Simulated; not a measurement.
## BaF2 (Frankdicksonite, Fm-3m): heat capacity C_V against temperature, fitted and tested on a withheld row

System: BaF2 (Frankdicksonite, Fm-3m), 1 Ba and 2 F in the cell. Cell as run: a = 4.274, b = 4.274, c = 4.274 Å, angles 60.0, 60.0, 60.0°, 3 atoms. From the study “Lattice dynamics of BaF2 (Frankdicksonite, Fm-3m)”.

Method: DFT LDA, scalar-relativistic, plane waves, PAW. Settings shared by all rows: cutoff 420 eV, 8×8×8 k-mesh, 4×4×4 q-mesh, fixed occupations. The program's warnings: phonon interpolation lacks quadrupole term. Without the field, the optical modes at Γ span 200 to 255 cm⁻¹. With the macroscopic field of the longitudinal modes the top of the zone-centre spectrum lies at 353 cm⁻¹, against 255 cm⁻¹ without it. Spin-orbit coupling is left out, which can matter for the heavy elements here. These are harmonic frequencies at zero temperature: anharmonic shifts, linewidths and thermal expansion are left out.

Harmonic thermodynamic functions per atom, from the density of states. Interpolated from a 4×4×4 q mesh.

The table, with one value held back:

| temperature (K) | heat capacity C_V (J/mol-atom/K) |
| --- | --- |
| 0 | 0.00 |
| 50 | 5.57 |
| 100 | 13.98 |
| 200 | 21.03 |
| 300 | 23.06 |
| 400 | 23.85 |
| 500 | 24.23 |
| 600 | ? |
| 700 | 24.58 |
| 800 | 24.66 |
| 900 | 24.72 |
| 1000 | 24.76 |

Q: Fit the rows given and predict the heat capacity C_V at temperature = 600 K.

**Law.** At high temperature the harmonic heat capacity approaches 3R as C_V = 3R (1 − Θ²/20T² + b/T⁴), a parabola in 1/T², with Θ the second-moment Debye temperature. Only rows above 0.85 × 3R are used. In symbols, C_V = c0 + c1 w + c2 w², w = 10⁴/T², with heat capacity C_V in J/mol-atom/K.

**Fit.** Least squares on 7 rows gives c0 = 24.9426, c1 = -18.205 and c2 = 11.3533.

| temperature (K) | w | computed | fit | computed − fit |
| --- | --- | --- | --- | --- |
| 300 | 0.11111 | 23.06 | 23.060 | 0.000 |
| 400 | 0.0625 | 23.85 | 23.849 | 0.001 |
| 500 | 0.04 | 24.23 | 24.233 | -0.003 |
| 700 | 0.020408 | 24.58 | 24.576 | 0.004 |
| 800 | 0.015625 | 24.66 | 24.661 | -0.001 |
| 900 | 0.012346 | 24.72 | 24.720 | 0.000 |
| 1000 | 0.01 | 24.76 | 24.762 | -0.002 |

The intercept, 24.94, stands against 3R = 24.94 J/(mol K). From the linear term, Θ = √(−20 × 10⁴ c1 / c0) = 382 K.

**Prediction.** At temperature = 600 K, w = 0.027778, so the law predicts 24.446 J/mol-atom/K. The computed value is 24.45 J/mol-atom/K, within one unit of its last digit of the prediction. The row lies between fitted rows, so this is an interpolation. The miss is of the size of the rounding of the printed values.

Measured cost: 3.5 min on 4 threads of Arm Neoverse N1, shared host (DFPT phonons, LDA, BaF2, 3 atoms, k-mesh 8×8×8, cutoff 420 eV, q-mesh 4×4×4).

[Hosts, paths, dates, database ids (printed as entryN), source tags and the programs' standing remarks are cut or masked in the printed files.]
